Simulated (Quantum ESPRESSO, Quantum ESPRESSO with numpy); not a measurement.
**CdSe: deformation potentials from strained cells**

What does a small strain do to the gap and valleys of CdSe? The cell was relaxed beforehand at this level; its volume lies 6.0 % under that of the starting entry.

Method: DFT LDA, scalar-relativistic, plane waves, GBRV ultrasoft pseudopotentials, in Quantum ESPRESSO 7.5.

This is a report of a sequence of runs, with most program output left out.

## (1) Set-up

The structure is cubic, space group F-43m (No. 216). Conventional cell: a = 6.015 Å, b = 6.015 Å, c = 6.015 Å, α = 90.00°, β = 90.00°, γ = 90.00°. Nearest to Cd lie 4 Se at 2.60 Å. Nearest to Se lie 4 Cd at 2.60 Å. Farther neighbours and most contacts between anions are not listed.

## (2) Ground state

The self-consistent density of the unstrained cell, on which its band runs build.

scf.in

```
&CONTROL
  calculation = 'scf'
  prefix      = 'x'
  outdir      = './tmp'
  pseudo_dir  = './pseudo'
  tprnfor     = .true.
  tstress     = .true.
/
&SYSTEM
  ibrav       = 0
  nat         = 2
  ntyp        = 2
  ecutwfc     = 40.0
  ecutrho     = 240.0
  occupations = 'smearing'
  smearing    = 'gaussian'
  degauss     = 0.002
/
&ELECTRONS
  conv_thr         = 1.0d-12
  mixing_beta      = 0.7
  electron_maxstep = 100
/
ATOMIC_SPECIES
 Cd    112.4140  Cd.upf
 Se     78.9710  Se.upf
CELL_PARAMETERS angstrom
     0.000000000    3.007511480    3.007511480
     3.007511480    0.000000000    3.007511480
     3.007511480    3.007511480    0.000000000
ATOMIC_POSITIONS crystal
 Cd     0.000000000   0.000000000   0.000000000
 Se     0.750000000   0.750000000   0.750000000
K_POINTS automatic
 10 10 10 0 0 0
```

Run with:

```console
$ OMP_NUM_THREADS=1 mpirun -n 4 pw.x -nk 4 -in scf.in > scf.out
```

Run time: 11 s. Hardware: 4 MPI ranks of Arm Neoverse V1, shared host; peak memory 0.09 GiB; 44 s of CPU time.

Numbers from this step:

```
free energy                  : -2146.7945 eV
energy per atom              : -1073.3972 eV
volume per atom              : 27.20 Å³
pressure                     : -0.1400 GPa
gap on the ground-state mesh : 0.3647 eV
```

At this level the gap is 0.36 eV on the k-mesh of the self-consistent run, which can miss the band edges.

## (3) Curvature at the band edges

Central differences along 13 directions give the curvature at each extremum. Two step lengths are used, which the caption names.

bands.in

```
&CONTROL
  verbosity = 'high'
  calculation = 'bands'
  prefix      = 'x'
  outdir      = './tmp'
  pseudo_dir  = './pseudo'
/
&SYSTEM
  nbnd = 17
  ibrav       = 0
  nat         = 2
  ntyp        = 2
  ecutwfc     = 40.0
  ecutrho     = 240.0
  occupations = 'smearing'
  smearing    = 'gaussian'
  degauss     = 0.002
/
&ELECTRONS
  diago_full_acc = .true.
  diago_thr_init = 1.0d-9
  conv_thr         = 1.0d-12
  mixing_beta      = 0.7
  electron_maxstep = 100
/
ATOMIC_SPECIES
 Cd    112.4140  Cd.upf
 Se     78.9710  Se.upf
CELL_PARAMETERS angstrom
     0.000000000    3.007511480    3.007511480
     3.007511480    0.000000000    3.007511480
     3.007511480    3.007511480    0.000000000
ATOMIC_POSITIONS crystal
 Cd     0.000000000   0.000000000   0.000000000
 Se     0.750000000   0.750000000   0.750000000
K_POINTS crystal
 106
   0.000000000  0.000000000  0.000000000 1
   0.000000000  0.003829283  0.003829283 1
   0.003829283  0.000000000  0.003829283 1
   0.003829283  0.003829283  0.000000000 1
   0.002707712  0.002707712  0.005415423 1
  -0.002707712  0.002707712  0.000000000 1
   0.002707712  0.005415423  0.002707712 1
  -0.002707712  0.000000000  0.002707712 1
      [... 98 more points cut here ...]
```

Run with:

```console
$ OMP_NUM_THREADS=1 mpirun -n 4 pw.x -nk 4 -in bands.in > bands.out
```

It took 18 s on 4 MPI ranks; peak memory 0.09 GiB.

Numbers from this step:

```
gap                             : 0.3646 eV
least direct gap at the extrema : 0.3646 eV
```

Principal masses from central differences at 0.008 and 0.03 1/Å; none where several bands meet, where no mass tensor could be fitted or where the gap at the point is too small for a parabola; 0.04 and 0.08 1/Å away from Γ, extrapolated to zero step, since the plane-wave count jumps with k. Band extrema:

```csv
band,point,k1,k2,k3,valleys in the zone,degeneracy,E - E_VBM (eV),direct gap there (eV),m1 (m_e),m2 (m_e),m3 (m_e),DOS mass of one valley (m_e),conductivity mass (m_e),non-parabolicity (1/eV)
conduction,Γ,0,0,0,1,1,0.3646,0.3646,0.0367,0.0367,0.0367,0.0367,0.0367,2.5
valence,Γ,0,0,0,1,3,0,0.3646,-,-,-,-,-,-
```

The refined gap is 0.365 eV, within a few meV of the value on the ground-state mesh. The valence top is threefold here, which spin–orbit coupling would split.

## (4) Ground state of the strained cell: uniform, +1 %

Uniform scaling of the cell gives the volume potentials and the stiffness against it.

The cell differs from the one that the last finished run ended in (a 4.253 → 4.296 Å, b 4.253 → 4.296 Å, c 4.253 → 4.296 Å).

scf.in, as its differences from that of step 2:

```diff
@@ -19,3 +19,3 @@
 &ELECTRONS
-  conv_thr         = 1.0d-12
+  conv_thr         = 1.0d-10
   mixing_beta      = 0.7
@@ -27,5 +27,5 @@
 CELL_PARAMETERS angstrom
-     0.000000000    3.007511480    3.007511480
-     3.007511480    0.000000000    3.007511480
-     3.007511480    3.007511480    0.000000000
+     0.000000000    3.037586595    3.037586595
+     3.037586595    0.000000000    3.037586595
+     3.037586595    3.037586595    0.000000000
 ATOMIC_POSITIONS crystal
@@ -34,2 +34,2 @@
 K_POINTS automatic
- 10 10 10 0 0 0
+ 8 8 8 0 0 0
```

Run with:

```console
$ OMP_NUM_THREADS=1 mpirun -n 4 pw.x -nk 4 -in scf.in > scf.out
```

The job ended after 6.8 s (4 MPI ranks; peak memory 0.31 GiB).

The run ends at a pressure of -1.75 GPa.

## (5) Strained cell: uniform, +1 %

The levels at the band extrema in this cell.

bands.in

```
&CONTROL
  verbosity = 'high'
  calculation = 'bands'
  prefix      = 'x'
  outdir      = './tmp'
  pseudo_dir  = './pseudo'
/
&SYSTEM
  nbnd = 17
  ibrav       = 0
  nat         = 2
  ntyp        = 2
  ecutwfc     = 40.0
  ecutrho     = 240.0
  occupations = 'smearing'
  smearing    = 'gaussian'
  degauss     = 0.002
/
&ELECTRONS
  diago_full_acc = .true.
  diago_thr_init = 1.0d-9
  conv_thr         = 1.0d-10
  mixing_beta      = 0.7
  electron_maxstep = 100
/
ATOMIC_SPECIES
 Cd    112.4140  Cd.upf
 Se     78.9710  Se.upf
CELL_PARAMETERS angstrom
     0.000000000    3.037586595    3.037586595
     3.037586595    0.000000000    3.037586595
     3.037586595    3.037586595    0.000000000
ATOMIC_POSITIONS crystal
 Cd     0.000000000   0.000000000   0.000000000
 Se     0.750000000   0.750000000   0.750000000
K_POINTS crystal
 2
   0.000000000  0.000000000  0.000000000 1
   0.000000000  0.000000000  0.000000000 1
```

Run with:

```console
$ OMP_NUM_THREADS=1 mpirun -n 4 pw.x -nk 4 -in bands.in > bands.out
```

Run time: 1.5 s. Hardware: 4 MPI ranks; peak memory 0.31 GiB; 5.8 s of CPU time.

From the highest filled level of the list; bands 1 to 9 are filled. Levels at the listed points:

```csv
k1,k2,k3,band 7 (eV),band 8 (eV),band 9 (eV),band 10 (eV),band 11 (eV),band 12 (eV)
0,0,0,0,0,0,0.3066,5.773,5.773
0,0,0,0,0,0,0.3066,5.773,5.773
```

## (6) Ground state of the strained cell: uniform, -1 %

The opposite sign, so that central differences cancel the even orders.

The cell differs from the one that the last finished run ended in (a 4.296 → 4.211 Å, b 4.296 → 4.211 Å, c 4.296 → 4.211 Å).

scf.in, as its differences from that of step 4:

```diff
@@ -27,5 +27,5 @@
 CELL_PARAMETERS angstrom
-     0.000000000    3.037586595    3.037586595
-     3.037586595    0.000000000    3.037586595
-     3.037586595    3.037586595    0.000000000
+     0.000000000    2.977436365    2.977436365
+     2.977436365    0.000000000    2.977436365
+     2.977436365    2.977436365    0.000000000
 ATOMIC_POSITIONS crystal
```

Run with:

```console
$ OMP_NUM_THREADS=1 mpirun -n 4 pw.x -nk 4 -in scf.in > scf.out
```

The job ended after 6.7 s (4 MPI ranks; peak memory 0.31 GiB).

The run ends at a pressure of 1.74 GPa.

## (7) Strained cell: uniform, -1 %

bands.in, as its differences from that of step 5:

```diff
@@ -29,5 +29,5 @@
 CELL_PARAMETERS angstrom
-     0.000000000    3.037586595    3.037586595
-     3.037586595    0.000000000    3.037586595
-     3.037586595    3.037586595    0.000000000
+     0.000000000    2.977436365    2.977436365
+     2.977436365    0.000000000    2.977436365
+     2.977436365    2.977436365    0.000000000
 ATOMIC_POSITIONS crystal
```

Run with:

```console
$ OMP_NUM_THREADS=1 mpirun -n 4 pw.x -nk 4 -in bands.in > bands.out
```

Elapsed: 1.5 s, on 4 MPI ranks; peak memory 0.31 GiB.

From the highest filled level of the list; bands 1 to 9 are filled. Levels at the listed points:

```csv
k1,k2,k3,band 7 (eV),band 8 (eV),band 9 (eV),band 10 (eV),band 11 (eV),band 12 (eV)
0,0,0,0,0,0,0.4217,5.763,5.763
0,0,0,0,0,0,0.4217,5.763,5.763
```

## (8) Ground state of the strained cell: along z, +1 %

A stretch along z lowers the symmetry: it can split degenerate edges and shift valleys on the z axis against those on x and y.

The cell differs from the one that the last finished run ended in (a 4.211 → 4.275 Å, b 4.211 → 4.275 Å, c 4.211 → 4.253 Å, γ 60.0 → 59.7°).

scf.in, as its differences from that of step 6:

```diff
@@ -27,5 +27,5 @@
 CELL_PARAMETERS angstrom
-     0.000000000    2.977436365    2.977436365
-     2.977436365    0.000000000    2.977436365
-     2.977436365    2.977436365    0.000000000
+     0.000000000    3.007511480    3.037586595
+     3.007511480    0.000000000    3.037586595
+     3.007511480    3.007511480    0.000000000
 ATOMIC_POSITIONS crystal
```

Run with:

```console
$ OMP_NUM_THREADS=1 mpirun -n 4 pw.x -nk 4 -in scf.in > scf.out
```

The job ended after 11 s (4 MPI ranks; peak memory 0.31 GiB; 43 s of CPU time).

The run ends at a pressure of -0.70 GPa.

## (9) Strained cell: along z, +1 %

bands.in, as its differences from that of step 7:

```diff
@@ -29,5 +29,5 @@
 CELL_PARAMETERS angstrom
-     0.000000000    2.977436365    2.977436365
-     2.977436365    0.000000000    2.977436365
-     2.977436365    2.977436365    0.000000000
+     0.000000000    3.007511480    3.037586595
+     3.007511480    0.000000000    3.037586595
+     3.007511480    3.007511480    0.000000000
 ATOMIC_POSITIONS crystal
```

Run with:

```console
$ OMP_NUM_THREADS=1 mpirun -n 4 pw.x -nk 4 -in bands.in > bands.out
```

Wall time 1.6 s (4 MPI ranks); peak memory 0.31 GiB.

From the highest filled level of the list; bands 1 to 9 are filled. Levels at the listed points:

```csv
k1,k2,k3,band 7 (eV),band 8 (eV),band 9 (eV),band 10 (eV),band 11 (eV),band 12 (eV)
0,0,0,-0.0336,0,0,0.3336,5.761,5.761
0,0,0,-0.0336,0,0,0.3336,5.761,5.761
```

## (10) Ground state of the strained cell: along z, -1 %

The same strain reversed: the difference of the two runs gives the linear term.

The cell differs from the one that the last finished run ended in (a 4.275 → 4.232 Å, b 4.275 → 4.232 Å, α 60.2 → 59.8°, β 60.2 → 59.8°, γ 59.7 → 60.3°).

scf.in, as its differences from that of step 8:

```diff
@@ -27,4 +27,4 @@
 CELL_PARAMETERS angstrom
-     0.000000000    3.007511480    3.037586595
-     3.007511480    0.000000000    3.037586595
+     0.000000000    3.007511480    2.977436365
+     3.007511480    0.000000000    2.977436365
      3.007511480    3.007511480    0.000000000
```

Run with:

```console
$ OMP_NUM_THREADS=1 mpirun -n 4 pw.x -nk 4 -in scf.in > scf.out
```

It took 11 s on 4 MPI ranks; peak memory 0.31 GiB.

The run ends at a pressure of 0.46 GPa.

## (11) Strained cell: along z, -1 %

bands.in, as its differences from that of step 9:

```diff
@@ -29,4 +29,4 @@
 CELL_PARAMETERS angstrom
-     0.000000000    3.007511480    3.037586595
-     3.007511480    0.000000000    3.037586595
+     0.000000000    3.007511480    2.977436365
+     3.007511480    0.000000000    2.977436365
      3.007511480    3.007511480    0.000000000
```

Run with:

```console
$ OMP_NUM_THREADS=1 mpirun -n 4 pw.x -nk 4 -in bands.in > bands.out
```

The job ended after 1.6 s (4 MPI ranks; peak memory 0.31 GiB).

From the highest filled level of the list; bands 1 to 9 are filled. Levels at the listed points:

```csv
k1,k2,k3,band 7 (eV),band 8 (eV),band 9 (eV),band 10 (eV),band 11 (eV),band 12 (eV)
0,0,0,-0.0332,-0.0332,0,0.361,5.746,5.748
0,0,0,-0.0332,-0.0332,0,0.361,5.746,5.748
```

## (12) Ground state of the strained cell: shear along [111], +1 %

A shear along [111] gives the trigonal potential and C44. The ions follow it, since the sublattices can shift against each other.

The cell differs from the one that the last finished run ended in (a 4.232 → 4.296 Å, b 4.232 → 4.296 Å, c 4.253 → 4.296 Å, α 59.8 → 58.7°, β 59.8 → 58.7°, γ 60.3 → 58.7°).

relax.in

```
&CONTROL
  calculation   = 'relax'
  prefix        = 'x'
  outdir        = './tmp'
  pseudo_dir    = './pseudo'
  tprnfor       = .true.
  tstress       = .true.
  forc_conv_thr = 1.5d-04
  etot_conv_thr = 1.0d-06
  nstep         = 40
/
&SYSTEM
  ibrav       = 0
  nat         = 2
  ntyp        = 2
  ecutwfc     = 40.0
  ecutrho     = 240.0
  occupations = 'smearing'
  smearing    = 'gaussian'
  degauss     = 0.002
/
&ELECTRONS
  conv_thr         = 1.0d-10
  mixing_beta      = 0.7
  electron_maxstep = 100
/
&IONS
/
ATOMIC_SPECIES
 Cd    112.4140  Cd.upf
 Se     78.9710  Se.upf
CELL_PARAMETERS angstrom
     0.060150230    3.037586595    3.037586595
     3.037586595    0.060150230    3.037586595
     3.037586595    3.037586595    0.060150230
ATOMIC_POSITIONS crystal
 Cd     0.000000000   0.000000000   0.000000000
 Se     0.750000000   0.750000000   0.750000000
K_POINTS automatic
 8 8 8 0 0 0
```

Run with:

```console
$ OMP_NUM_THREADS=1 mpirun -n 4 pw.x -nk 4 -in relax.in > relax.out
```

Elapsed: 48 s, on 4 MPI ranks; peak memory 0.31 GiB; 3.2 min of CPU time.

## (13) Strained cell: shear along [111], +1 %

bands.in

```
&CONTROL
  verbosity = 'high'
  calculation   = 'bands'
  prefix        = 'x'
  outdir        = './tmp'
  pseudo_dir    = './pseudo'
/
&SYSTEM
  nbnd = 17
  ibrav       = 0
  nat         = 2
  ntyp        = 2
  ecutwfc     = 40.0
  ecutrho     = 240.0
  occupations = 'smearing'
  smearing    = 'gaussian'
  degauss     = 0.002
/
&ELECTRONS
  diago_full_acc = .true.
  diago_thr_init = 1.0d-9
  conv_thr         = 1.0d-10
  mixing_beta      = 0.7
  electron_maxstep = 100
/
ATOMIC_SPECIES
 Cd    112.4140  Cd.upf
 Se     78.9710  Se.upf
CELL_PARAMETERS angstrom
     0.060150230    3.037586595    3.037586595
     3.037586595    0.060150230    3.037586595
     3.037586595    3.037586595    0.060150230
ATOMIC_POSITIONS crystal
 Cd    -0.002116113  -0.002116113  -0.002116113
 Se     0.752116113   0.752116113   0.752116113
K_POINTS crystal
 2
   0.000000000  0.000000000  0.000000000 1
   0.000000000  0.000000000  0.000000000 1
```

Run with:

```console
$ OMP_NUM_THREADS=1 mpirun -n 4 pw.x -nk 4 -in bands.in > bands.out
```

It took 1.6 s on 4 MPI ranks; peak memory 0.31 GiB; 6.2 s of CPU time.

From the highest filled level of the list; bands 1 to 9 are filled. Levels at the listed points:

```csv
k1,k2,k3,band 7 (eV),band 8 (eV),band 9 (eV),band 10 (eV),band 11 (eV),band 12 (eV)
0,0,0,-0.1512,0,0,0.3096,5.516,5.843
0,0,0,-0.1512,0,0,0.3096,5.516,5.843
```

## (14) Ground state of the strained cell: shear along [111], -1 %

The cell differs from the one that the last finished run ended in (a 4.296 → 4.211 Å, b 4.296 → 4.211 Å, c 4.296 → 4.211 Å, α 58.7 → 61.3°, β 58.7 → 61.3°, γ 58.7 → 61.3°).

relax.in, as its differences from that of step 12:

```diff
@@ -32,5 +32,5 @@
 CELL_PARAMETERS angstrom
-     0.060150230    3.037586595    3.037586595
-     3.037586595    0.060150230    3.037586595
-     3.037586595    3.037586595    0.060150230
+    -0.060150230    2.977436365    2.977436365
+     2.977436365   -0.060150230    2.977436365
+     2.977436365    2.977436365   -0.060150230
 ATOMIC_POSITIONS crystal
```

Run with:

```console
$ OMP_NUM_THREADS=1 mpirun -n 4 pw.x -nk 4 -in relax.in > relax.out
```

It took 47 s on 4 MPI ranks; peak memory 0.31 GiB; 3.2 min of CPU time.

The relaxation ends 3.0 meV an atom lower, with a largest force of 4.4e-5 eV/Å.

## (15) Strained cell: shear along [111], -1 %

bands.in, as its differences from that of step 13:

```diff
@@ -29,8 +29,8 @@
 CELL_PARAMETERS angstrom
-     0.060150230    3.037586595    3.037586595
-     3.037586595    0.060150230    3.037586595
-     3.037586595    3.037586595    0.060150230
+    -0.060150230    2.977436365    2.977436365
+     2.977436365   -0.060150230    2.977436365
+     2.977436365    2.977436365   -0.060150230
 ATOMIC_POSITIONS crystal
- Cd    -0.002116113  -0.002116113  -0.002116113
- Se     0.752116113   0.752116113   0.752116113
+ Cd     0.002267809   0.002267809   0.002267809
+ Se     0.747732191   0.747732191   0.747732191
 K_POINTS crystal
```

Run with:

```console
$ OMP_NUM_THREADS=1 mpirun -n 4 pw.x -nk 4 -in bands.in > bands.out
```

The job ended after 1.7 s (4 MPI ranks; peak memory 0.31 GiB).

From the highest filled level of the list; bands 1 to 9 are filled. Levels at the listed points:

```csv
k1,k2,k3,band 7 (eV),band 8 (eV),band 9 (eV),band 10 (eV),band 11 (eV),band 12 (eV)
0,0,0,-0.1185,-0.1185,0,0.2871,5.587,5.587
0,0,0,-0.1185,-0.1185,0,0.2871,5.587,5.587
```

## (16) Deformation potentials

Levels of different cells share no zero. Differences between bands need none; single edges are taken against the potential at the nuclei.

This step: DFT LDA, scalar-relativistic, plane waves, GBRV ultrasoft pseudopotentials (Quantum ESPRESSO with numpy post-processing).

This step gave:

| Item | Value |
| --- | --- |
| bulk modulus | 58.3 GPa |
| conduction volume potential | -3.959 eV, from the electrostatic potential at the nuclei |
| valence volume potential | -2.04 eV, from the electrostatic potential at the nuclei |
| C11 | 70.4 GPa |
| C12 | 52 GPa |
| C44 | 23.8 GPa |
| shear deformation potential b | -1.113 eV (Bir-Pikus, valence band at Γ) |
| shear deformation potential d | -2.595 eV (Bir-Pikus, valence band at Γ) |
| effective acoustic potentials | 3.96, 5.02 eV, electrons and holes, as the scattering model takes them: the volume part, with a shear part where a uniaxial potential or b and d were obtained; below cubic symmetry the r.m.s. over the strain directions that were run, each counted once |
| volume deformation potential of the gap | -1.919 eV, dE_gap/dlnV |
| pressure coefficient of the gap | 32.9 meV/GPa |

Central differences at +-0.01; hydro per unit volume strain; trig: xy = yz = xz; mean over a degenerate set; potential at the nuclei: smooth potential under a Gaussian of 0.2 Å, mean over atoms; neither reference gives absolute potentials. Deformation, by row:

```csv
strain,band,point,kx (Å⁻¹),ky (Å⁻¹),kz (Å⁻¹),"dE/d(strain), from the electrostatic potential at the nuclei (eV)",the same from the deepest semicore band (eV),lowest branch less the mean (eV),highest branch less the mean (eV)
hydro,conduction,Γ,0,0,0,-3.959,-,-,-
hydro,valence,Γ,0,0,0,-2.04,-,0,0
zz,conduction,Γ,0,0,0,-3.957,-,-,-
zz,valence,Γ,0,0,0,-2.038,-,-2.226,1.113
trig,conduction,Γ,0,0,0,-0.229,-,-,-
trig,valence,Γ,0,0,0,0.075,-,-8.989,4.494
```

One per cent more volume, by uniform scaling, moves the gap of 0.36 eV by -19 meV.

## (17) Outcome

| Item | Value |
| --- | --- |
| bulk modulus | 58.3 GPa |
| conduction volume potential | -3.959 eV, from the electrostatic potential at the nuclei |
| valence volume potential | -2.04 eV, from the electrostatic potential at the nuclei |
| C11 | 70.4 GPa |
| C12 | 52 GPa |
| C44 | 23.8 GPa |
| shear deformation potential b | -1.113 eV (Bir-Pikus, valence band at Γ) |
| shear deformation potential d | -2.595 eV (Bir-Pikus, valence band at Γ) |
| effective acoustic potentials | 3.96, 5.02 eV, electrons and holes, as the scattering model takes them: the volume part, with a shear part where a uniaxial potential or b and d were obtained; below cubic symmetry the r.m.s. over the strain directions that were run, each counted once |
| volume deformation potential of the gap | -1.919 eV, dE_gap/dlnV |
| pressure coefficient of the gap | 32.9 meV/GPa |

What this shows: The gap changes by -1.92 eV per unit of uniform volume strain, and by 33 meV per GPa of hydrostatic pressure. Uniform shrinking of the cell opens the gap. Differences between bands need no reference. Shifts of a single edge depend on the reference, and the one used here is not absolute. Spin–orbit coupling is left out, which can shift and split bands of the heavier elements.

[Launcher and loader lines and one remark on files are left out of these logs.]

[Logs are printed without paths, hosts, clocks, repeated set-up lines and the standing remarks that a program may print on its own settings, such as how far it seeks lower states.]

[Hosts, paths, dates, database ids (printed as entryN), source tags and the programs' standing remarks are cut or masked in the printed files.]
